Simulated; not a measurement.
## V_S (site 2) (0) in a 56-atom cell of SrAl2S4 (Cccm)

How does the lattice of SrAl2S4 (Cccm) respond to V_S (site 2) at charge 0, and which states lie at the filling edge? The model is a cell of 56 host atoms with 1 S taken out.

Method: plane-wave PAW DFT, PBEsol; relaxation and single points of a defect supercell.

## (1) Starting point

The cell holds 55 atoms: 8 Sr, 16 Al and 31 S. Its edges and angles: a = 14.695 Å, b = 11.978 Å, c = 11.937 Å, α = 75.8°, β = 52.2°, γ = 52.0°. It derives from SrAl2S4 (space group Cccm). Nearest the centre at fractional (0.417, 0.417, 0.833): Al14 at 2.27 Å, Al12 at 2.27 Å, Sr8 at 3.11 Å, Sr6 at 3.11 Å, S48 at 3.44 Å, S49 at 3.45 Å, S52 at 3.45 Å, S30 at 3.75 Å.

The host's dielectric constants go in as inputs: (5.15, 4.65, 4.64) for the electrons alone, (9.32, 8.46, 7.92) with the ions, computed on the host (DFPT, PBEsol).

The cell's shortest repeat is 11.8 Å.

## (2) Geometry, PBEsol

The atoms start from small random displacements, which break the site symmetry. Forces are taken at the zone centre alone.

File q0.relax/input.yaml:

```yaml
crystal:
  lattice:
    - [0.0, 10.36681651, 10.41477529]
    - [5.9170856, 0.0, 10.41477529]
    - [5.9170856, 10.36681651, 0.0]
  atoms:
    - { symbol: Sr, position: [0.375, 0.875, 0.125] }
    - { symbol: Sr, position: [0.375, 0.875, 0.625] }
    - { symbol: Sr, position: [0.875, 0.375, 0.125] }
    - { symbol: Sr, position: [0.875, 0.375, 0.625] }
    - { symbol: Sr, position: [0.125, 0.625, 0.375] }
    - { symbol: Sr, position: [0.125, 0.625, 0.875] }
    - { symbol: Sr, position: [0.625, 0.125, 0.375] }
    - { symbol: Sr, position: [0.625, 0.125, 0.875] }
    - { symbol: Al, position: [0.11860937, 0.88139063, 0.11981371] }
    - { symbol: Al, position: [0.11860937, 0.88139063, 0.61981371] }
    - { symbol: Al, position: [0.61860937, 0.38139063, 0.11981371] }
    - { symbol: Al, position: [0.61860937, 0.38139063, 0.61981371] }
    - { symbol: Al, position: [0.38139063, 0.61860937, 0.38018629] }
    - { symbol: Al, position: [0.38139063, 0.61860937, 0.88018629] }
    - { symbol: Al, position: [0.88139063, 0.11860937, 0.38018629] }
    - { symbol: Al, position: [0.88139063, 0.11860937, 0.88018629] }
    - { symbol: Al, position: [0.36981371, 0.13018629, 0.36860937] }
    - { symbol: Al, position: [0.36981371, 0.13018629, 0.86860937] }
    - { symbol: Al, position: [0.86981371, 0.63018629, 0.36860937] }
    - { symbol: Al, position: [0.86981371, 0.63018629, 0.86860937] }
    - { symbol: Al, position: [0.13018629, 0.36981371, 0.13139063] }
    - { symbol: Al, position: [0.13018629, 0.36981371, 0.63139063] }
    - { symbol: Al, position: [0.63018629, 0.86981371, 0.13139063] }
    - { symbol: Al, position: [0.63018629, 0.86981371, 0.63139063] }
    - { symbol: S, position: [0.32363617, 0.67636383, 0.09106716] }
    - { symbol: S, position: [0.32363617, 0.67636383, 0.59106716] }
    - { symbol: S, position: [0.82363617, 0.17636383, 0.09106716] }
    - { symbol: S, position: [0.82363617, 0.17636383, 0.59106716] }
    - { symbol: S, position: [0.17636383, 0.82363617, 0.40893284] }
    - { symbol: S, position: [0.17636383, 0.82363617, 0.90893284] }
    - { symbol: S, position: [0.67636383, 0.32363617, 0.40893284] }
    - { symbol: S, position: [0.67636383, 0.32363617, 0.90893284] }
    - { symbol: S, position: [0.34106716, 0.15893284, 0.07363617] }
    - { symbol: S, position: [0.34106716, 0.15893284, 0.57363617] }
    - { symbol: S, position: [0.84106716, 0.65893284, 0.07363617] }
    - { symbol: S, position: [0.84106716, 0.65893284, 0.57363617] }
    - { symbol: S, position: [0.15893284, 0.34106716, 0.42636383] }
    - { symbol: S, position: [0.15893284, 0.34106716, 0.92636383] }
    - { symbol: S, position: [0.65893284, 0.84106716, 0.42636383] }
    - { symbol: S, position: [0.65893284, 0.84106716, 0.92636383] }
    - { symbol: S, position: [0.41743095, 0.91743095, 0.33256905] }
    - { symbol: S, position: [0.41743095, 0.91743095, 0.83256905] }
    - { symbol: S, position: [0.91743095, 0.41743095, 0.33256905] }
    - { symbol: S, position: [0.91743095, 0.41743095, 0.83256905] }
    - { symbol: S, position: [0.08256905, 0.08256905, 0.16743095] }
    - { symbol: S, position: [0.08256905, 0.08256905, 0.66743095] }
    - { symbol: S, position: [0.58256905, 0.58256905, 0.16743095] }
    - { symbol: S, position: [0.58256905, 0.58256905, 0.66743095] }
    - { symbol: S, position: [0.08256905, 0.58256905, 0.16743095] }
    - { symbol: S, position: [0.08256905, 0.58256905, 0.66743095] }
    - { symbol: S, position: [0.58256905, 0.08256905, 0.16743095] }
    - { symbol: S, position: [0.58256905, 0.08256905, 0.66743095] }
    - { symbol: S, position: [0.41743095, 0.41743095, 0.33256905] }
    - { symbol: S, position: [0.41743095, 0.41743095, 0.83256905] }
    - { symbol: S, position: [0.91743095, 0.91743095, 0.33256905] }
    - { symbol: S, position: [0.91743095, 0.91743095, 0.83256905] }
  supercell: [1, 1, 1]
  defects: [{ vacancy: 53 }]
basis:
  ecutwfc: 420
  xc_grid: 2
hamiltonian:
  xc: pbesol
kpoints:
  mp_grid: { grid: [1, 1, 1] }
scf:
  occupations: { method: fixed }
  max_iter: 60
output:
  forces: true
  charged_corrections: { epsilon: [5.15, 4.65, 4.64], static_epsilon: [9.32, 8.46, 7.92] }
relax:
  f_tol: 0.02
  max_steps: 80
  random_displacement: { seed: 7976 }
checkpoint:
  write: "../q0.relax.run"
  compress: false
  write_wavefunctions: true
  write_every: 100000
```

Launch:

```sh
$ dft run input.yaml --threads 4 --pin off --max-ram 6594MiB --backend cpu --events-out ev --progress --plain --runs-dir out
```

Numbers of over 12 decimals in the logs are rounded to 6 here.

What it wrote:

```text
[... repeated set-up lines and file paths are left out, and long positions are rounded to six places ...]
Engine: dft, aarch64-unknown-linux-gnu
Pseudopotentials: kind: paw
Pseudopotential: Sr, paw, valence charge 10, recommended cutoff 420 eV (normal), Sr.paw
Pseudopotential: Al, paw, valence charge 3, recommended cutoff 420 eV (normal), Al.paw
Pseudopotential: S, paw, valence charge 6, recommended cutoff 420 eV (normal), S.paw
Functional definition: PBEsol
  exchange = pbesol_x
  correlation = pbesol_c
Crystal: 55 atoms, lattice volume = 1277.713 Å³
Basis set: ecut = 420 eV, 24919 PW (Γ), exchange–correlation on 200×162×160 points (8 copies of the dense FFT grid, shifted against one another)
Bands: 212, of which v1, the nominal top of the filled ones, is band 157 counted from 1 (156 counted from 0)
Symmetry: 1 space group operations
k-points: 1
Non-local potential: Sr, projectors of the file, l = 0: 3, l = 1: 2, l = 2: 2
Non-local potential: Al, projectors of the file, l = 0: 2, l = 1: 2, l = 2: 1
Non-local potential: S, projectors of the file, l = 0: 2, l = 1: 2, l = 2: 2
PAW form: soft (Blöchl's): semilocal exchange-correlation on the pseudo side does not see the compensation charge
PAW frozen core: Sr, regenerated for the run's functional, and the local potential with it (the file was generated under x = pbe(κ = 0.804, μ = 0.219515), c = pbe(β = 0.066725))
PAW frozen core: Al, regenerated for the run's functional, and the local potential with it (the file was generated under x = pbe(κ = 0.804, μ = 0.219515), c = pbe(β = 0.066725))
PAW frozen core: S, regenerated for the run's functional, and the local potential with it (the file was generated under x = pbe(κ = 0.804, μ = 0.219515), c = pbe(β = 0.066725))
PAW one-centre angular grid: Sr, 110 points (default); XC on 64 Gauss nodes
PAW one-centre angular grid: Al, 110 points (default); XC on 64 Gauss nodes
PAW one-centre angular grid: S, 110 points (default); XC on 64 Gauss nodes
Initial density: superposition of atomic densities (neutral atoms: chi_scale 0, normalization atom), corrected by the library's trained network
Initial wavefunctions: pseudopotential atomic-orbital guess
Functional: x = pbesol(κ = 0.804, μ = 0.123457), c = pbesol(β = 0.046)
SCF iter   1: F=—  HF=-63839.757535 eV  |F-HF|=—  |Δ(HF+E_count)|=         —  Δρ=3.64e-3  dr2=3.60e-1  ethr=1.77e-3  ⟨swp⟩=10.0  Hψ=954  notcnv=0  defer=52
preconditioner: auto → Resta (q_TF=auto, 2.159 Å⁻¹)  ε∞=3.4  [insulator: Δε(μ)=1.928 eV  Ē_g=11.500 eV  n_scr=192 (ndim 8)  ℏωp=17.9 eV  f_vac=0.038  ε∞_Penn≈3.4]
SCF iter   2: F=—  HF=-63839.675284 eV  |F-HF|=—  |Δ(HF+E_count)|=   8.23e-2  Δρ=1.57e-3  dr2=6.21e-2  ethr=1.15e-4  ⟨swp⟩=4.0  Hψ=308  notcnv=0  defer=53
SCF iter   3: F=—  HF=-63839.663889 eV  |F-HF|=—  |Δ(HF+E_count)|=   1.14e-2  Δρ=4.41e-4  dr2=4.04e-3  ethr=1.98e-5  ⟨swp⟩=4.0  Hψ=260  notcnv=0  defer=53
SCF iter   4: F=—  HF=-63839.665292 eV  |F-HF|=—  |Δ(HF+E_count)|=   1.40e-3  Δρ=1.17e-4  dr2=3.60e-4  ethr=1.29e-6  ⟨swp⟩=3.0  Hψ=363  notcnv=0  defer=53
SCF iter   5: F=—  HF=-63839.665342 eV  |F-HF|=—  |Δ(HF+E_count)|=   4.91e-5  Δρ=3.72e-5  dr2=3.93e-5  ethr=1.15e-7  ⟨swp⟩=2.0  Hψ=262  notcnv=0  defer=53
SCF iter   6: F=-63839.665358 eV  HF=-63839.665357 eV  |F-HF|=7.80e-7  |Δ(HF+E_count)|=   1.56e-5  Δρ=1.24e-5  dr2=4.86e-6  ethr=3.18e-9  ⟨swp⟩=5.0  Hψ=718  notcnv=0
SCF 1 converged in 6 iterations: F = -63839.665358 eV  dr2 = 4.86e-6
  greatest PAW one-centre occupation: 0.986 electrons in one spin orbital (limit 2), on the Sr atom at site 2 (counted from 0), in its partial waves of l = 0
relax step   1: F+E_penalty+E_count = -63839.66535797 eV  Δ(F+E_penalty+E_count) = +0.000e0 eV  max|allowed force component| = 2.028e0 eV/Å  Δτ_max = 0.0000 Å  (6 SCF iters, dr2 threshold 1.00e-5 eV, accepted)
[... the SCF cycles and remarks between the steps are left out from here to the last step ...]
relax step   2: F+E_penalty+E_count = -63840.93824360 eV  Δ(F+E_penalty+E_count) = -1.273e0 eV  max|allowed force component| = 6.026e-1 eV/Å  Δτ_max = 0.1948 Å  (5 SCF iters, dr2 threshold 1.00e-4 eV, accepted)
relax step   3: F+E_penalty+E_count = -63841.15641325 eV  Δ(F+E_penalty+E_count) = -2.182e-1 eV  max|allowed force component| = 1.900e-1 eV/Å  Δτ_max = 0.1122 Å  (5 SCF iters, dr2 threshold 2.27e-5 eV, accepted)
relax step   4: F+E_penalty+E_count = -63841.16871003 eV  Δ(F+E_penalty+E_count) = -1.230e-2 eV  max|allowed force component| = 8.208e-2 eV/Å  Δτ_max = 0.0480 Å  (5 SCF iters, dr2 threshold 3.19e-6 eV, accepted)
relax step   5: F+E_penalty+E_count = -63841.17871885 eV  Δ(F+E_penalty+E_count) = -1.001e-2 eV  max|allowed force component| = 1.087e-2 eV/Å  Δτ_max = 0.0271 Å  (6 SCF iters, dr2 threshold 6.70e-7 eV, accepted)
iter 1 solved again at ethr=4.17e-11 eV; its pass at ethr=3.10e-3 eV (dr2=1.31e-7 eV) is discarded
SCF iter   1: F=—  HF=-63841.178759 eV  |F-HF|=—  |Δ(HF+E_count)|=         —  Δρ=1.99e-6  dr2=1.31e-7  ethr=4.17e-11  ⟨swp⟩=1.0  Hψ=551  notcnv=0  defer=51
SCF iter   2: F=-63841.178719 eV  HF=-63841.178719 eV  |F-HF|=6.09e-8  |Δ(HF+E_count)|=   4.04e-5  Δρ=1.05e-6  dr2=3.54e-8  ethr=3.18e-11  ⟨swp⟩=3.0  Hψ=652  notcnv=0
SCF 6 converged in 2 iterations: F = -63841.178719 eV  dr2 = 3.54e-8
relax step   6: F+E_penalty+E_count = -63841.17871890 eV  Δ(F+E_penalty+E_count) = -5.505e-8 eV  max|allowed force component| = 1.087e-2 eV/Å  Δτ_max = 0.0000 Å  (2 SCF iters, accepted)
NSCF: frozen V_eff on 1 k-points
the band table was solved once a step of the walk had ended and its energy, with any forces and stress, was formed, with the checks that follow a solve (1155 applications of the Hamiltonian). They found nothing against the state; [...]
SCF converged after 2 iterations
Free energy (F): -63841.178719 eV
Harris-Foulkes:  -63841.178719 eV  (|F-HF|=6.09e-8)
Internal energy: -63841.178719 eV  (E = F + TS)
E sigma→0 (E₀):  -63841.178719 eV
Fermi energy:    5.204825 eV
--- Per-component energies (eV) ---
  E_band       = -1020.827379
  E_kinetic    = 5670.282388
  E_local      = -10426.328268  (includes V_loc(G=0)·N_el)
  E_nonlocal   = 2673.265929
  E_hartree    = 3049.920673
  E_xc         = -5001.807589
  E_vxc        = -4491.024254  (∫ρ·V_xc dr)
  E_paw        = -46542.824341  (= ΣΔE_a)
  E_vpaw       = -546.862372  (= ΣTr[D̂ρ^β])
  E_aug_tail   = -0.000000  (compensation charges beyond the density's cutoff)
  E_ewald      = -13266.988942
  E_core_change = 3.301432  (= ΣΔE_core)
  E_smearing   = -0.000000  (= −TS)
  E_closure    = 0.000000  (closes the sum)
  Σ components = -63841.178719   (vs F -63841.178719, Δ=0.00e0)
--- Forces (eV/Å), atoms counted from 1 ---
  atom   1  Sr    -0.00123820     0.00212748    -0.00121442
  atom   2  Sr     0.00578824    -0.00532269     0.00502740
  [... 3 atoms left out ...]
  atom   6  Sr     0.00044414    -0.00021772    -0.00378169
  [... 1 atom left out ...]
  atom   8  Sr    -0.00370235     0.00342245    -0.00447039
  [... 3 atoms left out ...]
  atom  12  Al    -0.00032587     0.00437922     0.00486799
  [... 1 atom left out ...]
  atom  14  Al     0.00030269    -0.01087422     0.00474321
  [... 6 atoms left out ...]
  atom  21  Al    -0.00346791    -0.00020529     0.00478814
  [... 6 atoms left out ...]
  atom  28  S     -0.00399366    -0.00724383    -0.00226225
  [... 1 atom left out ...]
  atom  30  S     -0.00090691     0.00204013    -0.00019402
  [... 17 atoms left out ...]
  atom  48  S      0.00038879     0.00130958    -0.00306910
  atom  49  S      0.00404624     0.00056461    -0.00280377
  [... 2 atoms left out ...]
  atom  52  S     -0.00270125    -0.00082575     0.00237134
  [... 3 atoms left out ...]
  max |Σ_I F_I| component: 2.35e-5 eV/Å
--- Band table (eV) ---
  k-point 0: bands = ["-29.3332", "-29.3315", "-29.2644", "-29.2631", [... 204 left out ...] "10.4540", "10.4660", "10.4988", "10.5027"]
--- Relaxed structure (6 steps of the walk, 6 accepted, 0 SCFs on fresh bases) ---
  F+E_penalty+E_count = -63841.17871890 eV   max|allowed force component| = 1.087e-2 eV/Å
  atoms:
    - { symbol: Sr, position: [0.374784, 0.873451, 0.123719] }
    - { symbol: Sr, position: [0.377508, 0.871128, 0.625899] }
    [... 3 atoms left out ...]
    - { symbol: Sr, position: [0.117581, 0.631937, 0.878190] }
    [... 1 atom left out ...]
    - { symbol: Sr, position: [0.632041, 0.117539, 0.872170] }
    [... 3 atoms left out ...]
    - { symbol: Al, position: [0.601049, 0.391919, 0.637596] }
    [... 1 atom left out ...]
    - { symbol: Al, position: [0.392425, 0.600470, 0.869355] }
    [... 6 atoms left out ...]
    - { symbol: Al, position: [0.131525, 0.370584, 0.129875] }
    [... 6 atoms left out ...]
    - { symbol: S, position: [0.814940, 0.181526, 0.597314] }
    [... 1 atom left out ...]
    - { symbol: S, position: [0.182010, 0.814328, 0.905986] }
    [... 17 atoms left out ...]
    - { symbol: S, position: [0.587926, 0.587490, 0.662243] }
    - { symbol: S, position: [0.085246, 0.582896, 0.164271] }
    [... 2 atoms left out ...]
    - { symbol: S, position: [0.583142, 0.084989, 0.667408] }
    [... 3 atoms left out ...]
```

Wall time 27 s (4 threads of Arm Neoverse V2, shared host); peak memory 1.3 GiB; 100 s of CPU time.

Relaxation path:

```csv
step,energy less that of the first step (eV),largest force component (eV/Å)
1,0.0000,2.0276
2,-1.2729,0.6026
3,-1.4911,0.1900
4,-1.5034,0.0821
5,-1.5134,0.0109
6,-1.5134,0.0109
```

The atoms that moved most (Å, from the sites as typed, ahead of the random displacement, the mean shift of all atoms taken out):

```csv
atom,dx,dy,dz,length
Al14,-0.170,0.001,-0.068,0.183
Al12,0.169,0.001,-0.067,0.182
S48,0.000,0.001,0.113,0.113
S31,0.079,0.022,-0.031,0.088
S25,-0.077,-0.023,-0.032,0.087
S30,-0.071,0.027,-0.032,0.082
S28,0.069,-0.026,-0.030,0.080
Sr6,0.061,-0.045,0.001,0.076
```

The largest force component ends at 0.0109 eV/Å, within the tolerance of 0.02 eV/Å. The energy fell by 1.51 eV, counted from the randomly displaced start.

Neighbours of the ideal centre at the end:

```csv
atom,distance (Å)
Al14,2.101
Al12,2.104
Sr6,3.179
Sr8,3.179
S49,3.416
S52,3.418
S48,3.547
S30,3.660
S28,3.665
```

(Part 1 of 2 ends here.)

[Logs are printed without paths, hosts, clocks, repeated set-up lines and the standing remarks that a program may print on its own settings, such as how far it seeks lower states.]

[Hosts, paths, dates, database ids (printed as entryN), source tags and the programs' standing remarks are cut or masked in the printed files.]

[A defect's name tells the site on which it was built; relaxed atoms can leave that site.]

[For some hosts the program warned that the k-mesh of the response run may be too coarse for force constants and the static dielectric constant; such warnings are not shown here.]
